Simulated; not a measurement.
# Mg2Ge (Fm-3m): phonons against volume, part 2 of 4

Aim: how the vibrations of Mg2Ge shift with volume, and the expansion that follows.

DFT PBE, scalar-relativistic, plane waves, PAW.

So far. Step 2 (Probe on a coarse mesh): The start is under 0.99 GPa at this level and looks like an insulator or semiconductor on this mesh. Step 4 (Relaxing to small residual forces and stress): The residual pressure is -2.3e-4 GPa, small enough for phonons.

The database entry behind the starting cell differs from later determinations by our own check (0.1 to 0.3 % short, probably kX units), so it need not match the best structure at ambient conditions.

## (5) Lattice dynamics at this volume, V/V0 1

The same q-mesh and k-mesh are kept at every volume, so that much of their error can cancel in the differences.

The input, input.yaml:

```yaml
crystal:
  lattice:
    - [0.0, 3.2109593004, 3.2109593004]
    - [3.2109593004, 0.0, 3.2109593004]
    - [3.2109593004, 3.2109593004, 0.0]
  atoms:
    - { symbol: Mg, position: [0.25, 0.25, 0.25] }
    - { symbol: Mg, position: [0.75, 0.75, 0.75] }
    - { symbol: Ge, position: [0.0, 0.0, 0.0] }
kpoints:
  mp_grid: { grid: [12, 12, 12] }
hamiltonian:
  xc: pbe
scf:
  occupations: { method: gaussian, width: 0.01 }
output:
  eigenvalues: true
phonons:
  method: dfpt
  qmesh: [4, 4, 4]
  temperatures: { t_max: 1000, t_step: 50 }
  qpath:
    path:
      - [[0.0, 0.0, 0.0], [0.5, 0.0, 0.5], [0.625, 0.25, 0.625]]
      - [[0.375, 0.375, 0.75], [0.0, 0.0, 0.0], [0.5, 0.5, 0.5], [0.5, 0.25, 0.75], [0.5, 0.0, 0.5]]
    npoints: 10
```

The run is started by

```sh
dft run input.yaml --threads 4 --pin off --max-ram 8192MiB --backend cpu --events-out ev --progress --plain --runs-dir out
```

Numbers of over 12 decimals in the logs are rounded to 6 here.

Output:

```text
Warning: phonons: the dynamical matrix that this run interpolates holds no multipole term above the dipole-dipole one, and a site of this crystal is no centre of inversion, so its interpolated transverse optical and acoustic branches and sound speeds can stay off near Gamma, and the density of states and the thermodynamics with them. What a run solves at a wave vector of phonons.qpoints, Gamma apart, where the deck admits one, is free of this, and under fd what a larger phonons.supercell samples
[...]
Crystal: 3 atoms, lattice volume = 66.212 Å³
Basis set: ecut = 420 eV, 1291 PW (Γ), exchange–correlation on 64×64×64 points (8 copies of the dense FFT grid, shifted against one another)
Bands: 21, of which v1, the nominal top of the filled ones, is band 17 counted from 1 (16 counted from 0)
Symmetry: 48 space group operations
k-points: 72 of 1728
[...]
SCF iter   1: F=—  HF=-8143.426502 eV  |F-HF|=—  |Δ(HF+E_count)|=         —  Δρ=4.57e-3  dr2=3.67e-2  ethr=1.77e-3  ⟨swp⟩=6.1  Hψ=6744  notcnv=0
[...]
SCF iter   8: F=-8143.416547 eV  HF=-8143.416547 eV  |F-HF|=3.64e-12  |Δ(HF+E_count)|=  4.55e-12  Δρ=9.42e-8  dr2=2.02e-12  ethr=1.00e-12  ⟨swp⟩=5.9  Hψ=6815  notcnv=0
SCF 1 converged in 8 iterations: F = -8143.416547 eV  dr2 = 2.02e-12
[...]
SCF iter   1: F=—  HF=-8143.416546 eV  |F-HF|=—  |Δ(HF+E_count)|=         —  Δρ=6.29e-7  dr2=1.89e-10  ethr=3.83e-8  ⟨swp⟩=3.4  Hψ=10690  notcnv=0
eigensolver tolerance schedule: the retry pair's looser diagonalisation over-reported the residual by 69027.16 of it (diagonalisation noise at 5.77 of the residual, at the tolerance the schedule requests for it); recorded, not acted on — ethr = c·dr2/N_el stays at c = 1.0e-1
[...]
SCF iter   2: F=—  HF=-8143.416547 eV  |F-HF|=—  |Δ(HF+E_count)|=   8.68e-8  Δρ=4.82e-7  dr2=1.64e-10  ethr=1.00e-12  ⟨swp⟩=3.9  Hψ=4173  notcnv=0
[...]
SCF iter   4: F=-8143.416547 eV  HF=-8143.416547 eV  |F-HF|=3.64e-12  |Δ(HF+E_count)|=  2.00e-11  Δρ=1.44e-7  dr2=9.70e-12  ethr=1.00e-12  ⟨swp⟩=2.0  Hψ=3914  notcnv=0
SCF 2 converged in 4 iterations: F = -8143.416547 eV  dr2 = 9.70e-12
k-points: 163 of 1728 (irreducible under 8 space group operations, time reversal used)
[...]
SCF iter   3: F=-8143.416547 eV  HF=-8143.416547 eV  |F-HF|=9.09e-12  |Δ(HF+E_count)|=  1.00e-11  Δρ=1.88e-7  dr2=8.70e-12  ethr=1.00e-12  ⟨swp⟩=1.0  Hψ=7498  notcnv=0
SCF 3 converged in 3 iterations: F = -8143.416547 eV  dr2 = 8.70e-12
NSCF: frozen V_eff on 161 k-points
DFPT response loops at Γ: preconditioner auto → Resta (q_TF=auto, 2.441 Å⁻¹)  ε∞=19.0 (no band partly filled); β = 1.00, the filter's whole step (`scf.mixing.beta` (0.50) is not read by the response loops at its default; to damp them type it under 1.00, their step now; it binds the ground state too); Broyden in place of MSR1
── the response to a field inside a basis, on 14×14×14 k-points: an SCF that follows is theirs, and a resumed run solves both again ──
Bands: 18, of which v1, the nominal top of the filled ones, is band 17 counted from 1 (16 counted from 0)
k-points: 280
[...]
Eigensolver: Dense (280 Hₖ)
SCF iter   1: F=—  HF=-8143.412996 eV  |F-HF|=—  |Δ(HF+E_count)|=         —  Δρ=7.17e-5  dr2=1.57e-6  ethr=1.00e-1
[...]
SCF iter   4: F=-8143.412998 eV  HF=-8143.412998 eV  |F-HF|=1.37e-9  |Δ(HF+E_count)|=   9.93e-9  Δρ=1.54e-6  dr2=6.35e-10  ethr=3.61e-10
SCF 1 converged in 4 iterations: F = -8143.412998 eV  dr2 = 6.35e-10
[...]
DFPT response loops at q = (0, 0, 0) (fractional): preconditioner auto → Resta (q_TF=auto, 2.441 Å⁻¹)  ε∞=19.0 (no band partly filled); β = 1.00, the filter's whole step (`scf.mixing.beta` (0.50) is not read by the response loops at its default; to damp them type it under 1.00, their step now; it binds the ground state too); Broyden in place of MSR1
[...]
SCF converged after 8 iterations
Free energy (F): -8143.416547 eV
[...]
Internal energy: -8143.416547 eV  (E = F + TS)
E sigma→0 (E₀):  -8143.416547 eV
Fermi energy:    6.815294 eV
[...]
--- Band table (eV; the first three rows and the last of 72) ---
  k-point 0: bands = [... 13 lower, -2.9353, 6.7322, 6.7322, 6.7322, 7.6785, 9.5225, 9.5225, 9.5225]
  k-point 1: bands = [... 13 lower, -2.8783, 5.9485, 6.6574, 6.6574, 8.1778, 9.6584, 9.6584, 9.6664]
  k-point 2: bands = [... 13 lower, -2.7118, 4.8253, 6.4834, 6.4834, 8.2805, 9.9239, 9.9239, 10.4091]
  k-point 71: bands = [... 13 lower, -1.2538, 3.0992, 3.0992, 4.0785, 9.4986, 10.4102, 10.4517, 10.4517]
--- Phonons (Γ-DFPT): 2 representative perturbations + reference (Σ response iterations 6) ---
  ASR residual: 9.291e-5 → 0.000e0 eV/Å²; symmetrization residual: 1.358e-6 eV/Å²
  ASR residual per site (eV/Å²): 9.29e-5 9.29e-5 1.49e-5
  Γ frequencies (cm⁻¹): 0.00 0.00 0.00 207.96 207.96 207.96 248.33 248.33 248.33
  Unit cell's response to a homogeneous field: 3 representative field directions (Σ response iterations 12)
  ε∞ (high-frequency dielectric tensor):
       16.952835    -0.000000     0.000000
       -0.000000    16.952835    -0.000000
        0.000000    -0.000000    16.952835
  ε⁰ (static dielectric tensor): not given — the deck does not say what the cell's rigid motions are, and on a molecule in a box or a wire the rigid rotations would enter the sum over the modes at Γ. For a crystal or a slab, whose only rigid motions are the translations, set phonons.rigid_motions: translations.
  Born effective charges Z* (e; rows j = field, columns β = displacement):
    site 0:
         1.83782   -0.00000   -0.00000
         0.00000    1.83782   -0.00000
         0.00000    0.00000    1.83782
    site 1:
         1.83782   -0.00000    0.00000
        -0.00000    1.83782   -0.00000
        -0.00000   -0.00000    1.83782
    site 2:
        -3.67564    0.00000    0.00000
        -0.00000   -3.67564    0.00000
         0.00000   -0.00000   -3.67564
  Z* charge neutrality: 3.716e-3 e pre-enforcement
  solved inside a basis spanned on the 12×12×12 k-mesh, on 14×14×14 k-points transformed towards the longest dipole: ε∞ is read to err by 5.6e-2, Z* by 1.7e-2 e; Z* is corrected for what the basis lacks
  optical modes at Γ without the LO–TO term, one row a degenerate level:
      ω (cm⁻¹)  modes    IR ((D/Å)²/amu)
        207.96      3            32.1110
        248.33      3             0.0000
  optical modes at Γ + LO–TO along q̂ = [1.0000, 0.0000, 0.0000]:
      ω (cm⁻¹)  modes    IR ((D/Å)²/amu)
        207.96      2            21.4073
        248.33      3             0.0000
        252.16      1            10.7037
  optical modes at Γ + LO–TO along q̂ = [0.0000, 1.0000, 0.0000]:
      ω (cm⁻¹)  modes    IR ((D/Å)²/amu)
        207.96      2            21.4073
        248.33      3             0.0000
        252.16      1            10.7037
  optical modes at Γ + LO–TO along q̂ = [0.0000, 0.0000, 1.0000]:
      ω (cm⁻¹)  modes    IR ((D/Å)²/amu)
        207.96      2            21.4073
        248.33      3             0.0000
        252.16      1            10.7037
--- Phonons (arbitrary-q DFPT): 8 irreducible q on the 4×4×4 mesh ---
  q = [0.0000, 0.0000, 0.0000] (star 1, of the zone-centre solve; hermiticity 5.86e-7, symmetrization 1.95e-12): -0.00 -0.00 0.00 207.96 207.96 207.96 248.33 248.33 248.33
  q = [0.0000, 0.0000, 0.2500] (star 8, 2 solved perturbations on 936 of 1728 k-point pairs; hermiticity 5.72e-7, symmetrization 4.42e-12): 65.47 65.47 121.66 204.27 210.00 210.00 233.70 233.70 280.52
[...]
q = [0.0000, 0.2500, 0.2500] (star 6, 4 solved perturbations in 1608 linear systems a pass and spin channel, the states on 510 of 1728 k-point pairs; hermiticity 9.67e-7, symmetrization 3.76e-13): 76.06 76.06 128.34 185.54 185.54 203.30 245.75 245.75 282.66
[...]
sum rule: each row above includes the acoustic sum rule's correction from the zone centre's row sums; it moved no ω² by more than (1.02 cm⁻¹)²
  mesh force constants: q→R imaginary residual 3.79e-18; ASR residual 9.291e-5 → 0.000e0 eV/Å²; symmetrization residual 2.665e-15 eV/Å²
  interpolated dispersion: 63 rows × 9 modes
  density of states and harmonic sums: on the 20×20×20 q-mesh, interpolated from the force constants of a 4×4×4 supercell (with the dipole–dipole term)
  largest difference from the sums on the solved wave vectors: F 1.17e-2 eV, S 1.58e-5 and C_V 4.00e-6 eV/K
  zero-point energy: 0.102500 eV/cell   skipped modes (ω ≤ 0): 3   left out of the sums: 4.17e-5 of the cell's modes: C_V's classical limit lies that fraction below 3 k_B per atom; for a crystal, a wire or a layer, F and S can be off by more, and a phonons.interpolated_qmesh denser along its periods is the remedy for the sampling
```

It took 16 min on 4 threads of Arm Neoverse N1, shared host; peak memory 4.8 GiB; 64 min of CPU time.

Numbers from this step:

```yaml
lowest_frequency_on_the_path: 0 cm⁻¹
zero_point_energy: 0.1025 eV/cell
point_group: m-3m
highest_frequency: 324.4 cm⁻¹
debye_temperature_from_the_second_moment: 361 K
```

LO-TO term included. Phonon branches along the path, in cm⁻¹:

```tsv
point	branch 1	branch 2	branch 3	branch 4	branch 5	branch 6	branch 7	branch 8	branch 9
Γ	0	0	0	208	208	248	248	248	252
halfway	76	76	128	186	186	203	246	246	283
X	114	114	145	150	150	159	252	252	324
halfway	113	123	136	148	154	172	249	251	314
U	111	123	140	154	166	187	240	246	295
jump to K	111	123	140	154	166	187	240	246	295
halfway	84	85	128	182	211	220	224	234	277
Γ	0	0	0	208	208	248	248	248	252
halfway	66	66	122	204	210	210	234	234	280
L	83	83	152	212	213	213	225	225	275
halfway	103	110	150	172	177	215	217	251	274
W	132	132	135	141	153	217	217	261	276
halfway	120	124	139	142	152	184	243	253	305
X	114	114	145	150	150	159	252	252	324
```

The phonon branches as a text plot (rows in cm⁻¹):

```
    318 |         ******                                      ***
    304 |        *      **                                   *
    291 |       *         **                                *
    277 |    ***            ******         *****************
    264 |  **                     ****  ***             ****
    250 |******************       ********           ***    *****
    237 |  **            ****** ******  ******     **       **
    223 |    **             ********      *   **************
    210 |**    *             ** * *****************   **** *
    196 |  ****            *****  ***        **    **       **
    182 |      **       *** *  ***                  ***       *
    169 |        *    ** ******                       **       *
    155 |        ************                  ******** *********
    142 |       *   **** *** ***             **        **********
    128 |      *       ****     *           *            *****
    115 |    **     *********    *                    ***     ***
    101 |         **        ****           *        ***
     88 |   *   **             ** **            *****
     74 |      *                 *        *  ***
     61 |  * **                   ***    * **
     47 |   *                             *
     34 | **                        **  **
     20 | *                          *  *
      7 |*                            **
         Γ           X  U|K            Γ         L        W     X
```

Tetrahedra on 20 20 20, mean over bins of 5 cm⁻¹. Phonon density of states against wavenumber; read off at these points:

wavenumber (cm⁻¹), phonon density of states (1/cm⁻¹/cell) and a bar:
```
        2     0.0000 
       12     0.0001 
       22     0.0005 
       38     0.0017 #
       48     0.0032 #
       58     0.0056 ##
       68     0.0100 ###
       82     0.0270 #########
       92     0.0365 ############
      102     0.0437 ###############
      112     0.0502 #################
      128     0.0153 #####
      138     0.0229 ########
      148     0.0810 ############################
      158     0.0348 ############
      172     0.0422 ##############
      182     0.0478 ################
      192     0.0476 ################
      202     0.0437 ###############
      208     0.0484 ################
      218     0.0324 ###########
      228     0.0515 ##################
      238     0.0589 ####################
      248     0.0757 ##########################
      262     0.0029 #
      272     0.0232 ########
      278     0.0882 ##############################
      282     0.0302 ##########
      292     0.0103 ###
      308     0.0048 ##
      318     0.0024 #
      328     0.0000
```

Harmonic. Thermo, by row:

```tsv
T (K)	F_vib (meV/atom)	S (J/mol-atom/K)	C_V (J/mol-atom/K)
0	34.17	0	0
50	33.88	2.135	5.397
100	31.09	8.915	14.49
150	24.65	15.79	19.14
200	14.91	21.63	21.37
250	2.39	26.54	22.55
300	-12.47	30.72	23.24
350	-29.35	34.34	23.67
400	-47.99	37.52	23.96
450	-68.18	40.35	24.16
500	-89.76	42.91	24.31
550	-112.6	45.23	24.42
600	-136.6	47.36	24.5
650	-161.7	49.32	24.56
700	-187.7	51.14	24.61
750	-214.7	52.84	24.66
800	-242.4	54.44	24.69
850	-271.1	55.93	24.72
900	-300.4	57.35	24.74
950	-330.5	58.69	24.76
1000	-361.2	59.96	24.78
```

The modes has structure finer than the step of the table below, so its rows give means over 10 cm⁻¹, whole bins alone (the curve runs from -10 to 343 cm⁻¹). Peaks (cm⁻¹: height): Ge 109.9: 0.0350, 147.7: 0.0542, 185.4: 0.0102; Mg 109.9: 0.0148, 187.6: 0.0426, 245.4: 0.0657, 278.7: 0.0642.

Phonopy on the run's constants, 15x15x15 mesh, Gaussian sigma 2.5 cm⁻¹. Modes against wavenumber; means over each step; values in 1/cm⁻¹/cell:

```tsv
wavenumber (cm⁻¹)	Ge	Mg
0	5.3e-5	3.1e-5
10	5.9e-6	4.5e-6
20	3.7e-4	2.4e-4
30	4.4e-4	2.9e-4
40	0.00153	9.7e-4
50	0.00229	0.00140
60	0.00395	0.00234
70	0.00783	0.00440
80	0.0152	0.00766
90	0.0236	0.0109
100	0.0288	0.0127
110	0.0334	0.0143
120	0.0219	0.0106
130	0.0110	0.00411
140	0.0286	0.00847
150	0.0381	0.0229
160	0.00484	0.0316
170	0.00657	0.0338
180	0.00897	0.0372
190	0.00966	0.0386
200	0.00884	0.0363
210	0.00782	0.0368
220	0.00601	0.0330
230	0.00718	0.0419
240	0.00782	0.0557
250	0.00665	0.0510
260	0.00169	0.0116
270	0.00209	0.0181
280	0.00405	0.0479
290	5.4e-4	0.0122
300	1.8e-4	0.00677
310	6.8e-5	0.00434
320	1.2e-5	0.00185
330	0	8.7e-5
```

Born charge (rows field, columns displacement) (e), principal values of the symmetric part by kind of site:

```tsv
atom	atoms with these values	low	middle	high	mean
Mg1	2	1.84	1.84	1.84	1.84
Ge3	1	-3.68	-3.68	-3.68	-3.68
```

In full for Mg1:

```
1.84 0.00 0.00
0.00 1.84 0.00
0.00 0.00 1.84
```

ε∞:

```
16.95  0.00  0.00
 0.00 16.95  0.00
 0.00  0.00 16.95
```

No LO-TO term. The modes at Γ (shares of kinetic energy by element, %):

```tsv
mode	frequency (cm⁻¹)	symmetry	Mg %	Ge %
1	0.0	T1u	40	60
2	0.0	T1u	40	60
3	0.0	T1u	40	60
4	208.0	T1u	60	40
5	208.0	T1u	60	40
6	208.0	T1u	60	40
7	248.3	T2g	100	0
8	248.3	T2g	100	0
9	248.3	T2g	100	0
```

Displacements in mode 5 (208.0 cm⁻¹), the largest set to 1:
```
Mg1  0.00 -1.00  0.68
Mg2  0.00 -1.00  0.68
Ge3  0.00  0.67 -0.45
```

Displacements in mode 7 (248.3 cm⁻¹), the largest set to 1:
```
Mg1  0.00  0.23  1.00
Mg2  0.00 -0.23 -1.00
Ge3  0.00  0.00  0.00
```

No mode is imaginary beyond numerical noise at the solved wavevectors.

(Continued in part 3 of 4.)

[Logs are printed without paths, hosts, clocks, repeated set-up lines and the standing remarks that a program may print on its own settings, such as how far it seeks lower states.]

[Hosts, paths, dates, database ids (printed as entryN), source tags and the programs' standing remarks are cut or masked in the printed files.]

[A step with changed settings may run another functional than the one named; its input shows which.]

[Of the runs on displaced cells, only some may be shown.]
